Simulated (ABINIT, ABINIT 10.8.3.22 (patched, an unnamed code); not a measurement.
**Quasiparticle gap of Na2H6Pt (Fm-3m) in ABINIT**

Aim: the G0W0 gap of Na2H6Pt (Fm-3m) on LDA, step by step.

Main program and level: ABINIT 10.8.3.22 (patched build); LDA and many-body steps on it, plane waves.

This is a report of a sequence of runs, with most program output left out.

### 1. Starting point

The structure is cubic, space group Fm-3m (No. 225). The conventional cell has a = 7.259 Å, b = 7.259 Å, c = 7.259 Å, α = 90.00°, β = 90.00°, γ = 90.00°. Na has 12 H at 2.57 Å nearest. Nearest to H lie 1 Pt at 1.64 Å and 4 H at 2.32 Å and 4 Na at 2.57 Å. Nearest to Pt lie 6 H at 1.64 Å. Farther neighbours are not listed.

Coordinates:

```cif
data_structure
_symmetry_space_group_name_H-M 'Fm-3m'
_symmetry_Int_Tables_number 225
_cell_length_a 7.2586
_cell_length_b 7.2586
_cell_length_c 7.2586
_cell_angle_alpha 90.000
_cell_angle_beta 90.000
_cell_angle_gamma 90.000
_cell_volume 382.44
loop_
_atom_site_label
_atom_site_type_symbol
_atom_site_symmetry_multiplicity
_atom_site_Wyckoff_symbol
_atom_site_fract_x
_atom_site_fract_y
_atom_site_fract_z
_atom_site_occupancy
Na1 Na 8 c 0.25000 0.25000 0.75000 1
H1 H 24 e 0.00000 0.00000 0.77446 1
Pt1 Pt 4 a 0.00000 0.00000 0.00000 1
```

The cell and positions are those that the Materials Project relaxed with its own functionals (PBE, PBE+U or r2SCAN), kept fixed. Spin-orbit coupling is left out unless a step names it.

### 2. Ground state

This step: ABINIT 10.8.3.22 (patched build); DFT, LDA, plane waves, norm-conserving pseudopotentials.

The ground-state density comes first.

Contents of run.abi:

```
acell 3*1.0 Angstrom
rprim 
  0.000000000000 3.629315950000 3.629315950000
  3.629315950000 0.000000000000 3.629315950000
  3.629315950000 3.629315950000 0.000000000000
ntypat 3
znucl 11 1 78
natom 9
typat 1 1 2 2 2 2 2 2 3
xred 
  0.750000000000 0.750000000000 0.750000000000
  0.250000000000 0.250000000000 0.250000000000
  0.774464350000 0.774464350000 0.225535650000
  0.225535650000 0.774464350000 0.225535650000
  0.774464350000 0.225535650000 0.225535650000
  0.225535650000 0.225535650000 0.774464350000
  0.774464350000 0.225535650000 0.774464350000
  0.225535650000 0.774464350000 0.774464350000
  0.000000000000 0.000000000000 0.000000000000
pp_dirpath "pseudos"
pseudos "Na.upf, H.upf, Pt.upf"
ecut 38
ngkpt 6 6 6
nshiftk 1
shiftk 0 0 0
kptopt 1
chksymbreak 0
nband 29
occopt 1
tolvrs 1e-10
nstep 60
prtwf 0
optforces 0
optstress 0
indata_prefix "in"
outdata_prefix "out"
tmpdata_prefix "tmp"
```

On the command line:

```sh
$ abinit run.abi > log
```

Run time: 2.2 min. Hardware: 1 MPI rank of Arm Neoverse V2, shared host; peak memory 0.14 GiB.

This step gave:

| Item | Value |
| --- | --- |
| total energy | -6135.9048 eV |
| gap | 3.300 eV |
| k of the valence top | -0.1667, 0.1667, 0 |
| k of the conduction bottom | 0.5, 0.5, 0 |
| least direct gap | 4.115 eV |

The gap is indirect, with the least direct gap 0.81 eV higher.

### 3. Bands along the symmetry lines

The cheap functional maps the bands first; the places of the edges decide which points the dearer methods must see.

Edit run.abi of step 2 so:

```diff
@@ -22,14 +22,40 @@
 ecut 38
-ngkpt 6 6 6
-nshiftk 1
-shiftk 0 0 0
-kptopt 1
-chksymbreak 0
-nband 29
-occopt 1
-tolvrs 1e-10
-nstep 60
+iscf -2
+irdden 1
+kptopt 0
+nkpt 26
+kpt 
+  0.00000000 0.00000000 0.00000000
+  0.12500000 0.00000000 0.12500000
+  0.25000000 0.00000000 0.25000000
+  0.37500000 0.00000000 0.37500000
+  0.50000000 0.00000000 0.50000000
+  0.53125000 0.06250000 0.53125000
+  0.56250000 0.12500000 0.56250000
+  0.59375000 0.18750000 0.59375000
+  0.62500000 0.25000000 0.62500000
+  0.37500000 0.37500000 0.75000000
+  0.28125000 0.28125000 0.56250000
+  0.18750000 0.18750000 0.37500000
+  0.09375000 0.09375000 0.18750000
+  0.00000000 0.00000000 0.00000000
+  0.12500000 0.12500000 0.12500000
+  0.25000000 0.25000000 0.25000000
+  0.37500000 0.37500000 0.37500000
+  0.50000000 0.50000000 0.50000000
+  0.50000000 0.43750000 0.56250000
+  0.50000000 0.37500000 0.62500000
+  0.50000000 0.31250000 0.68750000
+  0.50000000 0.25000000 0.75000000
+  0.50000000 0.18750000 0.68750000
+  0.50000000 0.12500000 0.62500000
+  0.50000000 0.06250000 0.56250000
+  0.50000000 0.00000000 0.50000000
+istwfk *1
+nband 28
+nbdbuf 2
+tolwfr 1e-08
+nstep 40
 prtwf 0
-optforces 0
-optstress 0
+prtvol 0
 indata_prefix "in"
```

On the command line:

```sh
$ abinit run.abi > log
```

It took 91 s on 1 MPI rank; peak memory 0.15 GiB.

Numbers from this step:

```yaml
gap: 3.283 eV
k_of_the_valence_top: 0.1875, 0.1875, 0.375
k_of_the_conduction_bottom: 0.5, 0, 0.5
least_direct_gap: 4.115 eV
```

The gap is 3.283 eV, −0.017 eV from the run before at this level.

Electronic bands along the path, in eV, zero at the top of the highest filled band:

```csv
point,band 18,band 19,band 20,band 21,band 22,band 23,band 24,band 25
Γ,-1.52,-0.25,-0.25,-0.25,5.58,7.25,7.25,8.20
halfway,-1.47,-0.95,-0.51,-0.51,4.61,7.17,7.33,7.53
X,-1.34,-1.34,-0.83,-0.83,3.28,6.65,7.97,8.60
halfway,-1.35,-1.30,-0.98,-0.75,3.52,6.79,7.52,8.49
U,-1.36,-1.25,-1.17,-0.53,4.05,6.71,7.20,8.23
jump to K,-1.36,-1.25,-1.17,-0.53,4.05,6.71,7.20,8.23
halfway,-1.46,-1.35,-0.57,0.00,5.67,5.89,7.02,7.64
Γ,-1.52,-0.25,-0.25,-0.25,5.58,7.25,7.25,8.20
halfway,-1.48,-1.23,-0.15,-0.15,6.17,6.17,6.49,7.61
L,-1.43,-1.43,-0.06,-0.06,5.60,5.60,6.62,6.95
halfway,-1.41,-1.40,-0.63,-0.31,4.82,5.87,7.38,7.83
W,-1.34,-1.09,-1.09,-0.96,4.48,6.06,7.63,7.63
halfway,-1.34,-1.27,-0.91,-0.90,3.75,6.92,7.09,8.35
X,-1.34,-1.34,-0.83,-0.83,3.28,6.65,7.97,8.60
```

### 4. Empty states on the mesh, 2×2×2 mesh, 192 bands

The sums over transitions need many empty states on a uniform mesh; this step solves for them.

Contents of run.abi:

```
acell 3*1.0 Angstrom
rprim 
  0.000000000000 3.629315950000 3.629315950000
  3.629315950000 0.000000000000 3.629315950000
  3.629315950000 3.629315950000 0.000000000000
ntypat 3
znucl 11 1 78
natom 9
typat 1 1 2 2 2 2 2 2 3
xred 
  0.750000000000 0.750000000000 0.750000000000
  0.250000000000 0.250000000000 0.250000000000
  0.774464350000 0.774464350000 0.225535650000
  0.225535650000 0.774464350000 0.225535650000
  0.774464350000 0.225535650000 0.225535650000
  0.225535650000 0.225535650000 0.774464350000
  0.774464350000 0.225535650000 0.774464350000
  0.225535650000 0.774464350000 0.774464350000
  0.000000000000 0.000000000000 0.000000000000
pp_dirpath "pseudos"
pseudos "Na.upf, H.upf, Pt.upf"
ecut 38
ngkpt 2 2 2
nshiftk 1
shiftk 0 0 0
kptopt 1
chksymbreak 0
iscf -2
irdden 1
istwfk *1
nband 192
nbdbuf 16
tolwfr 1e-09
nstep 60
prtvol 0
indata_prefix "in"
outdata_prefix "out"
tmpdata_prefix "tmp"
```

On the command line:

```sh
$ abinit run.abi > log
```

Wall time 2.8 min (1 MPI rank); peak memory 0.15 GiB.

Numbers from this step:

```yaml
gap: 3.341 eV
k_of_the_valence_top: 0.5, 0, 0
k_of_the_conduction_bottom: 0.5, 0.5, 0
least_direct_gap: 4.115 eV
k_points_computed: 3
lowest_point_of_the_top_converged_band_above_the_valence_top: 75.9247 eV
```

On this mesh the gap is 3.341 eV. The earlier step found 3.300 eV, so this mesh misses an edge.

### 5. Screening, 2×2×2 mesh, 176 bands, screening to 176.9 eV

The RPA dielectric matrix is built and inverted for each q.

This step: RPA screening on LDA, plane waves, norm-conserving pseudopotentials.

Edit run.abi of step 4 so:

```diff
@@ -27,10 +27,11 @@
 chksymbreak 0
-iscf -2
-irdden 1
 istwfk *1
-nband 192
-nbdbuf 16
-tolwfr 1e-09
-nstep 60
-prtvol 0
+occopt 1
+irdwfk 1
+optdriver 3
+nband 176
+ecuteps 6.5
+inclvkb 2
+awtr 1
+symchi 1
 indata_prefix "in"
```

On the command line:

```sh
$ abinit run.abi > log
```

Run time: 84 s. Hardware: 1 MPI rank; peak memory 0.78 GiB.

Numbers from this step:

| Quantity | Value |
| --- | --- |
| ε∞ with local fields, on this mesh, along the program's q direction | 4.118 |
| the same without local fields | 5.125 |
| plasma frequency | 24.61 eV |
| plane waves in the screening matrix | 531 |

Local fields lower ε∞ by 20 %. On a Γ-centred mesh this coarse the value itself is usually too large, while a short band sum pulls it down.

### 6. Self-energy, 2×2×2 mesh, 176 bands, screening to 176.9 eV

The self-energy is evaluated for the states that the input lists, and the levels follow from it, in one-shot runs by the linearised quasiparticle equation.

This step: G0W0 on LDA, plane waves, norm-conserving pseudopotentials.

Edit run.abi of step 5 so:

```diff
@@ -30,8 +30,19 @@
 irdwfk 1
-optdriver 3
+optdriver 4
 nband 176
+gwcalctyp 0
+ecutsigx 38
+symsigma 1
+nkptgw 3
+kptgw 
+  0.5000000000 0.0000000000 0.0000000000
+  0.5000000000 0.5000000000 0.0000000000
+  0.0000000000 0.0000000000 0.0000000000
+bdgw 
+  20 23
+  20 23
+  19 24
 ecuteps 6.5
-inclvkb 2
-awtr 1
-symchi 1
+irdscr 1
+ppmodel 1
 indata_prefix "in"
```

On the command line:

```sh
$ abinit run.abi > log
```

Elapsed: 1.7 min, on 1 MPI rank; peak memory 0.73 GiB.

This step gave:

```yaml
g0w0_gap_on_the_points_computed: 5.634 eV
starting_gap_on_the_mesh: 3.341 eV
k_of_the_valence_top: 0.5, 0, 0
k_of_the_conduction_bottom: 0.5, 0.5, 0
z_at_the_valence_top: 0.816
z_at_the_conduction_bottom: 0.835
least_direct_g0w0_gap_on_the_computed_points: 6.452 eV
```

The gap on the mesh goes from 3.34 eV to 5.63 eV, a correction of +2.29 eV. The start differs from the 3.30 eV found before because the two sample other k points.

Limits: finite bands, cutoff and mesh; no spin polarisation; d states lean on the start; no spin-orbit coupling; coarse k mesh. v1 is the top filled band, c1 the lowest empty one. The levels before and after the correction (eV, zero at the valence-band top of each column):

```csv
,conduction bottom,valence top
Kohn-Sham,3.34,0.00
G0W0,5.63,0.00
```

```csv
,level,energy (eV)
Kohn-Sham,(0.5 0 0) v2-v1,0.000
Kohn-Sham,(0.5 0 0) c1-c2,5.659
Kohn-Sham,(0.5 0.5 0) v2-v1,-0.774
Kohn-Sham,(0.5 0.5 0) c1,3.341
Kohn-Sham,(0.5 0.5 0) c2,6.704
G0W0,(0.5 0 0) v2-v1,0.000
G0W0,(0.5 0 0) c1-c2,8.083
G0W0,(0.5 0.5 0) v2-v1,-0.818
G0W0,(0.5 0.5 0) c1,5.634
G0W0,(0.5 0.5 0) c2,9.069
```

### 7. Where the time went

Times are wall times on 1 MPI rank of Arm Neoverse V2, shared host, good to a factor of about two.

```csv
step,time,share,memory (GiB)
ground state,2.2 min,23 %,0.14
bands along the symmetry lines,91 s,16 %,0.15
empty states on the mesh,2.8 min,29 %,0.15
screening,84 s,15 %,0.78
self-energy,1.7 min,18 %,0.73
```

### 8. Summary of results

```
LDA gap                              : 3.28 eV, indirect
G0W0 gap on the mesh                 : 5.63 eV
G0W0 gap over the zone (rigid shift) : 5.58 eV
GW settings                          : 2×2×2 mesh, 176 bands, screening to 176.9 eV, Godby-Needs plasmon pole
known limits                         : not at the basis limit; no spin polarisation; d states lean on the start; no spin-orbit coupling; coarse k mesh
```

What this shows: G0W0 moves the gap on the mesh from 3.34 eV to 5.63 eV (+2.29 eV), with Z of 0.82 and 0.83 at the edges. The mesh misses the band edges by 0.06 eV in all; a rigid shift gives 5.58 eV for the zone. Local fields lower the RPA ε∞ on this mesh from 5.12 to 4.12; a Γ-centred mesh this coarse tends to raise both, most where the direct gap is narrow, while a short band sum lowers them. Bands and cutoff are finite, so the gap is not at the basis limit. The miss can reach some tenths of an eV and take either sign; the mesh is an error of its own. A denser mesh or path gives a starting gap of 3.28 eV: the GW mesh misses a band edge, so its gaps are not the fundamental one. The 2×2×2 mesh is coarse for this cell, which bears on the long-range parts of exchange and screening. The runs have no spin polarisation. For a closed low-spin shell that is the natural state; where a d or f shell is open it is a constraint, and the gap is then not the crystal's own. With d states at the gap, one-shot GW leans hard on its start. The many-body steps are scalar-relativistic: spin-orbit coupling is not in them.

[Paths, hosts, dates, memory and timing lines, banners, echoed tables and standing remarks are left out of the program output.]

[Logs are printed without paths, hosts, clocks, repeated set-up lines and the standing remarks that a program may print on its own settings, such as how far it seeks lower states.]

[Runs of the session that timed out or met a known fault of the program may be left out.]

[Hosts, paths, dates, database ids (printed as entryN), source tags and the programs' standing remarks are cut or masked in the printed files.]

[G0W0 gaps are taken among the corrected bands and points alone; a level outside them can change the order at an edge.]

[Where the unnamed code stands beside ABINIT at settings called matched, ABINIT's density can come from a denser mesh and the files from another edition; pairs whose starting gaps differed by over 0.03 eV were left out, so agreement reads better than it is.]
